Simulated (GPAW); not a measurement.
**CaS (Oldhamite): one start, several treatments of the self-energy**

Wanted: the gap of CaS (Oldhamite) under several approximations, with cost.

Method: LDA and many-body steps on it, plane waves, in GPAW 26.7.0.

The database entry behind the starting cell differs from later determinations by our own check (0.1 to 0.3 % short, probably kX units), so it need not match the best structure at ambient conditions.

### 1. Starting point

The structure is cubic, space group Fm-3m (No. 225). Conventional cell: a = 5.686 Å, b = 5.686 Å, c = 5.686 Å, α = 90.00°, β = 90.00°, γ = 90.00°. Nearest to Ca lie 6 S at 2.84 Å. Nearest to S lie 6 Ca at 2.84 Å. Farther neighbours and most contacts between anions are not listed.

As a file:

```cif
data_structure
_symmetry_space_group_name_H-M 'Fm-3m'
_symmetry_Int_Tables_number 225
_cell_length_a 5.6860
_cell_length_b 5.6860
_cell_length_c 5.6860
_cell_angle_alpha 90.000
_cell_angle_beta 90.000
_cell_angle_gamma 90.000
_cell_volume 183.83
loop_
_atom_site_label
_atom_site_type_symbol
_atom_site_symmetry_multiplicity
_atom_site_Wyckoff_symbol
_atom_site_fract_x
_atom_site_fract_y
_atom_site_fract_z
_atom_site_occupancy
Ca1 Ca 4 a 0.00000 0.00000 0.00000 1
S1 S 4 b 0.50000 0.00000 0.00000 1
```

The cell and positions come from the Crystallography Open Database and are kept as given unless a step says otherwise.

### 2. Empty states on the mesh, 4×4×4 mesh, 155 bands

This step: GPAW 26.7.0; DFT, LDA, plane waves, PAW.

The sums over transitions need many empty states on a uniform mesh; this step solves for them.

File run.py:

```python
import json
import numpy as np
from gpaw.mpi import world
from gpaw import GPAW

calc = GPAW('gs.gpw').fixed_density(kpts={'size': (4, 4, 4), 'gamma': True},
    parallel={'domain': 1, 'band': 1},
    txt='nscf.txt')
calc.diagonalize_full_hamiltonian(nbands=155)
calc.write('full.gpw', mode='all')
res = {}
kpts = calc.get_ibz_k_points()
res['kpts'] = kpts
res['eigenvalues'] = [calc.get_eigenvalues(kpt=k) for k in range(len(kpts))]
res['n_electrons'] = calc.get_number_of_electrons()

if world.rank == 0:
    with open('result.json', 'w') as f:
        json.dump(res, f, default=lambda x: x.tolist())
```

The run is started by

```
$ mpirun -n 4 gpaw python run.py
```

Numbers of over 12 decimals in the logs are rounded to 6 here.

Output:

```text
Diagonalizing LCAO Hamiltonian
Converting LCAO to pw mode
convergence criteria:
- Maximum integral of absolute [eigenst]ate change: 4e-08 eV^2 / valence electron
maximum number of iterations: 100

SCF iterations
|iter     |     time |      energy | eigst |  dens |
|iter:   1|  |             | +2.08 |       |
|iter:   2|  |             | +0.73 |       |
|iter:   3|  |             | +0.03 |       |
[...]
|iter:  10|  |             | -6.26 |       |
|iter:  11|  |             | -7.11 |       |
|iter:  12|  |             | -7.71c|       |
SCF steps: 12
  __  _  _
 | _ |_)|_||  |
 |__||  | ||/\| - 26.7.0

Input parameters:
  mode=PW(ecut=450.000000),
  convergence={'density': 1e-06, 'bands': -3},
  gpts=array([20, 20, 20]),
  kpts=MonkhorstPack(size=(4, 4, 4), gamma=True),
  maxiter=100,
  nbands=15,
  occupations=Occupations(name='fermi-dirac', width=0.001, fixmagmom=False),
  parallel={'domain': 1, 'band': 1},
  xc=XC(name='LDA')
Matrix size: 998x998
# Writing to full.gpw (mode='all')
  [... matrices ...]

timing:  # [seconds]
  Total: 2.209  # ━━━━━━━━━━━━━━━━━━━━━━━━━━━━━━━━━━━━━━━━━━━━━━━━━━━━━━━━━━━
```

Elapsed: 4.8 s, on 4 MPI ranks of Arm Neoverse V2, shared host; peak memory 0.99 GiB; 19 s of CPU time.

Numbers from this step:

```yaml
gap: 2.164 eV
k_of_the_valence_top: 0, 0, 0
k_of_the_conduction_bottom: 0.5, 0.5, 0
least_direct_gap: 2.991 eV
k_points_computed: 8
lowest_point_of_the_top_converged_band_above_the_valence_top: 114.3931 eV
```

On this mesh the gap is 2.164 eV.

### 3. G0W0, Godby-Needs plasmon pole

G0W0 replaces the xc potential by the self-energy, built once from these orbitals. Only a window of levels is corrected, while the sums run over the empty bands that the input names.

This step: G0W0 with a vertex from the rALDA kernel on LDA, plane waves, PAW.

File run.py:

```python
import json
import numpy as np
from gpaw.mpi import world
from gpaw.response.g0w0 import G0W0

gw = G0W0('full.gpw',
    filename='gw',
    kpts=[0, 5],
    bands=(6, 10),
    ecut=125,
    nbands=145,
    integrate_gamma='WS',
    ppa=True,
    xc='rALDA',
    fxc_mode=None,
    fxc_modes=['GWP', 'GWS', 'GWG'],
    do_GW_too=True)
gw.calculate()
res = {mode: {k: v for k, v in r.items() if k != 'sigma_eskwn'}
       for mode, r in gw.all_results.items()}

if world.rank == 0:
    with open('result.json', 'w') as f:
        json.dump(res, f, default=lambda x: x.tolist())
```

The run is started by

```
$ mpirun -n 4 gpaw python run.py
```

Output:

```text
Using integrator: PointIntegrator
FrequencyGridDescriptor(from 0.000+0.000j to 0.000+27.211j eV, 2 points)
Nonperiodic BCs:  [False False False]
Using integrator: PointIntegrator
FrequencyGridDescriptor(from 0.000+0.000j to 0.000+27.211j eV, 2 points)
Nonperiodic BCs:  [False False False]
  ___  _ _ _
 |   || | | |
 | | || | | |
 |__ ||_____|
 |___|

BZ k-points: Symmetries present (total): 48

  [... matrices ...]
64 k-points: 4 x 4 x 4 Monkhorst-Pack grid + [1/8,1/8,1/8]
8 k-points in the irreducible part of the Brillouin zone
       k-points in crystal coordinates                weights
   0:     0.00000000    0.00000000    0.00000000          1/64
   1:     0.25000000    0.25000000    0.00000000          6/64
   2:     0.25000000    0.25000000    0.25000000          8/64
   3:     0.50000000    0.25000000   -0.25000000          6/64
   4:     0.50000000    0.25000000    0.25000000         12/64
   5:     0.50000000    0.50000000    0.00000000          3/64
   6:     0.50000000    0.50000000    0.25000000         24/64
   7:     0.50000000    0.50000000    0.50000000          4/64

Distributing spins, k-points and bands (1 x 2 x 4) over 4 processes
Number of blocks: 1

Quasi particle states:
k-points (IBZ indices): [0, 5]
Band range: (6, 10)
  [... matrices ...]
Computational parameters:
Plane wave cut-off: 125 eV
Number of bands: 145
Coulomb cutoff: None
Broadening: 0.1 eV

fxc modes: GW, GWG, GWP, GWS
Kernel: rALDA
Using Godby-Needs plasmon-pole approximation:
  Fitting energy: i*E0, E0 = 1.000 Hartree
Summing all q:

Calculating screened Coulomb potential
No Coulomb truncation
FrequencyGridDescriptor(from 0.000+0.000j to 0.000+27.211j eV, 2 points)
Removing empty qpoint cache files...

Calculating chi0 body with:
    Ground state adapter containing:
    Number of spins: 1
    Number of kpoints: 64
    Number of irreducible kpoints: 8
    Number of completely occupied states: 8
    Number of partially occupied states: 8
    Occupied states memory: 0.9765625 M / cpu

    Linear response parametrization:
    q_c: [0.0, 0.0, 0.0]
    Number of frequency points: 2
    Planewave cutoff: 125.0
    Number of bands: 145
    Number of planewaves: 137
    Broadening (eta): 1e-06
    comm.size: 4
    kncomm.size: 4
    blockcomm.size: 1

    Memory estimate of potentially large arrays:
        chi0_wGG: 0.572784 M / cpu
Integrating chi0 body.

Symmetries of q_c:
    Direct symmetries (Uq -> q): 48
    Indirect symmetries (TUq -> q): 0
In total 48 allowed symmetries.

  [... matrices ...]
8 groups of equivalent kpoints. 87.5% reduction.

Integral kind: response function
Integrating chi0 head and wings.

Symmetries of q_c:
    Direct symmetries (Uq -> q): 48
    Indirect symmetries (TUq -> q): 0
In total 48 allowed symmetries.

  [... matrices ...]
8 groups of equivalent kpoints. 87.5% reduction.

Integral kind: response function wings
Calculating rALDA kernel at 125.0 eV cutoff
q point 0 complete
q point 1 complete
q point 2 complete
q point 3 complete
q point 4 complete
q point 5 complete
q point 6 complete
q point 7 complete

Calculating chi0 body with:
    Ground state adapter containing:
    Number of spins: 1
    Number of kpoints: 64
[... the further q-points ...]

Results:
f:      Occupation numbers
eps:     KS-eigenvalues [eV]
vxc:     KS vxc [eV]
exx:     Exact exchange [eV]
sigma:   Self-energies [eV]
dsigma:  Self-energy derivatives
Z:       Renormalization factors
qp:      QP-energies [eV]

k-point 0 (0): (0.000, 0.000, 0.000)                GWP
band       f     eps     vxc     exx   sigma  dsigma       Z      qp
                                                                  GWP
   6   1.000   4.006 -15.356 -18.073   1.707  -0.292   0.774   3.224
   7   1.000   4.006 -15.356 -18.073   1.707  -0.292   0.774   3.224
   8   0.000   7.909 -11.714  -6.876  -4.221  -0.236   0.809   8.408
   9   0.000   7.982 -13.344  -6.754  -4.644  -0.244   0.804   9.546
                                                                  GWS
   6   1.000   4.006 -15.356 -18.073   2.102  -0.247   0.802   3.513
   7   1.000   4.006 -15.356 -18.073   2.102  -0.247   0.802   3.513
[...]
GWG
[...]
GW
[...]
k-point 1 (5): (0.500, 0.500, 0.000)                GWP
band       f     eps     vxc     exx   sigma  dsigma       Z      qp
                                                                  GWP
[...]
GWS
[...]
GWG
[...]
GW
[...]
7   1.000   3.179 -14.695 -17.791   1.966  -0.277   0.783   2.295
   8   0.000   6.170 -11.115  -5.825  -3.858  -0.218   0.821   7.345
   9   0.000   9.458 -16.464  -8.969  -4.650  -0.238   0.808  11.756
```

Wall time 99 s (4 MPI ranks); peak memory 2.3 GiB.

Numbers from this step:

* gap with the vertex in the polarisability: 3.979 eV
* gap with the vertex in the self-energy: 4.302 eV
* gap with the vertex in both: 4.169 eV
* G0W0 gap on the points computed: 4.126 eV
* least direct G0W0 gap on the computed points: 5.050 eV
* Z at the valence top: 0.7854
* Z at the conduction bottom: 0.8208
* starting gap on the mesh: 2.164 eV
* k of the valence top: 0, 0, 0
* k of the conduction bottom: 0.5, 0.5, 0

The gap on the mesh goes from 2.16 eV to 4.13 eV, a correction of +1.96 eV.

### 4. G0W0 with rALDA vertex

run.py, as its differences from that of step 3:

```diff
@@ -9,4 +9,4 @@
     bands=(6, 10),
-    ecut=125,
-    nbands=145,
+    ecut=75,
+    nbands=67,
     integrate_gamma='WS',
@@ -14,5 +14,3 @@
     xc='rALDA',
-    fxc_mode=None,
-    fxc_modes=['GWP', 'GWS', 'GWG'],
-    do_GW_too=True)
+    fxc_mode='GWG')
 gw.calculate()
```

The run is started by

```
$ mpirun -n 4 gpaw python run.py
```

Output:

```text
Using integrator: PointIntegrator
FrequencyGridDescriptor(from 0.000+0.000j to 0.000+27.211j eV, 2 points)
Nonperiodic BCs:  [False False False]
Using integrator: PointIntegrator
FrequencyGridDescriptor(from 0.000+0.000j to 0.000+27.211j eV, 2 points)
Nonperiodic BCs:  [False False False]
  ___  _ _ _
 |   || | | |
 | | || | | |
 |__ ||_____|
 |___|

BZ k-points: Symmetries present (total): 48

  [... matrices ...]
64 k-points: 4 x 4 x 4 Monkhorst-Pack grid + [1/8,1/8,1/8]
8 k-points in the irreducible part of the Brillouin zone
       k-points in crystal coordinates                weights
   0:     0.00000000    0.00000000    0.00000000          1/64
   1:     0.25000000    0.25000000    0.00000000          6/64
   2:     0.25000000    0.25000000    0.25000000          8/64
[...]
6:     0.50000000    0.50000000    0.25000000         24/64
   7:     0.50000000    0.50000000    0.50000000          4/64

Distributing spins, k-points and bands (1 x 2 x 4) over 4 processes
Number of blocks: 1

Quasi particle states:
k-points (IBZ indices): [0, 5]
Band range: (6, 10)
  [... matrices ...]
Computational parameters:
Plane wave cut-off: 75 eV
Number of bands: 67
Coulomb cutoff: None
Broadening: 0.1 eV

fxc modes: GWG
Kernel: rALDA
Using Godby-Needs plasmon-pole approximation:
  Fitting energy: i*E0, E0 = 1.000 Hartree
Summing all q:

Calculating screened Coulomb potential
No Coulomb truncation
FrequencyGridDescriptor(from 0.000+0.000j to 0.000+27.211j eV, 2 points)
Removing empty qpoint cache files...

Calculating chi0 body with:
    Ground state adapter containing:
    Number of spins: 1
    Number of kpoints: 64
    Number of irreducible kpoints: 8
    Number of completely occupied states: 8
    Number of partially occupied states: 8
[...]
Number of frequency points: 2
    Planewave cutoff: 75.0
    Number of bands: 67
    Number of planewaves: 65
    Broadening (eta): 1e-06
    comm.size: 4
    kncomm.size: 4
    blockcomm.size: 1

    Memory estimate of potentially large arrays:
        chi0_wGG: 0.128937 M / cpu
Integrating chi0 body.

Symmetries of q_c:
    Direct symmetries (Uq -> q): 48
    Indirect symmetries (TUq -> q): 0
In total 48 allowed symmetries.

  [... matrices ...]
8 groups of equivalent kpoints. 87.5% reduction.

Integral kind: response function
Integrating chi0 head and wings.

Symmetries of q_c:
    Direct symmetries (Uq -> q): 48
    Indirect symmetries (TUq -> q): 0
In total 48 allowed symmetries.

  [... matrices ...]
8 groups of equivalent kpoints. 87.5% reduction.

Integral kind: response function wings
Calculating rALDA kernel at 75.0 eV cutoff
q point 0 complete
q point 1 complete
q point 2 complete
[...]
q point 6 complete
q point 7 complete

Calculating chi0 body with:
    Ground state adapter containing:
    Number of spins: 1
    Number of kpoints: 64
    Number of irreducible kpoints: 8
[... the further q-points ...]

Results:
f:      Occupation numbers
eps:     KS-eigenvalues [eV]
vxc:     KS vxc [eV]
exx:     Exact exchange [eV]
sigma:   Self-energies [eV]
dsigma:  Self-energy derivatives
Z:       Renormalization factors
qp:      QP-energies [eV]

k-point 0 (0): (0.000, 0.000, 0.000)                GWG
band       f     eps     vxc     exx   sigma  dsigma       Z      qp
                                                                  GWG
   6   1.000   4.006 -15.356 -18.073   2.301  -0.256   0.796   3.675
   7   1.000   4.006 -15.356 -18.073   2.301  -0.256   0.796   3.675
   8   0.000   7.909 -11.714  -6.876  -3.472  -0.198   0.835   9.048
[...]
k-point 1 (5): (0.500, 0.500, 0.000)                GWG
band       f     eps     vxc     exx   sigma  dsigma       Z      qp
                                                                  GWG
[...]
8   0.000   6.170 -11.115  -5.825  -3.393  -0.203   0.831   7.747
   9   0.000   9.458 -16.464  -8.969  -4.265  -0.231   0.813  12.084
```

Wall time 18 s (4 MPI ranks); peak memory 1.6 GiB.

Numbers from this step:

```yaml
quasiparticle_gap_on_the_points_computed: 4.072 eV
least_direct_quasiparticle_gap_on_the_computed_points: 4.995 eV
z_at_the_valence_top: 0.7962
z_at_the_conduction_bottom: 0.8311
starting_gap_on_the_mesh: 2.164 eV
k_of_the_valence_top: 0, 0, 0
k_of_the_conduction_bottom: 0.5, 0.5, 0
```

Against G0W0 in GPAW (4×4×4 mesh, 145 bands, screening to 125 eV, Godby-Needs plasmon pole), the gap moves by −0.054 eV.

### 5. Side by side

Times are wall times on 4 MPI ranks of Arm Neoverse V2, shared host, good to a factor of about two.

| run | mesh | bands | screening cutoff (eV) | DFT gap (eV) | gap on the mesh (eV) | direct (eV) | time |
| --- | --- | --- | --- | --- | --- | --- | --- |
| G0W0, Godby-Needs plasmon pole | 4×4×4 | 145 | 125 | 2.164 | 4.126 | 5.050 | 99 s |
| G0W0 with rALDA vertex | 4×4×4 | 67 | 75 | 2.164 | 4.072 | 4.995 | 18 s |

### 6. Results

```
G0W0, Godby-Needs plasmon pole : 4.126 eV
G0W0 with rALDA vertex         : 4.072 eV
known limits                   : not at the basis limit; coarse k mesh
```

G0W0 with rALDA vertex: −0.054 eV against G0W0, Godby-Needs plasmon pole, at other bands or cutoff, so not like for like. With the rALDA kernel as a vertex the gap is 3.98 eV (in the polarisability), 4.30 eV (in the self-energy) and 4.17 eV (in both), against 4.13 eV without. Bands and cutoff are finite, so the gap is not at the basis limit. The miss can reach some tenths of an eV and take either sign; the mesh is an error of its own. These stock PAW sets were not made for GW. In the G0W0 runs levels were corrected at 2 k points alone, so a gap called «on the mesh» is the least over those, and an edge elsewhere would be missed. The 4×4×4 mesh is coarse for this cell, which bears on the long-range parts of exchange and screening.

[Paths, hosts, dates, memory and timing lines, banners, echoed tables and standing remarks are left out of the program output.]

[Logs are printed without paths, hosts, clocks, repeated set-up lines and the standing remarks that a program may print on its own settings, such as how far it seeks lower states.]

[Runs of the session that timed out or met a known fault of the program may be left out.]

[Hosts, paths, dates, database ids (printed as entryN), source tags and the programs' standing remarks are cut or masked in the printed files.]
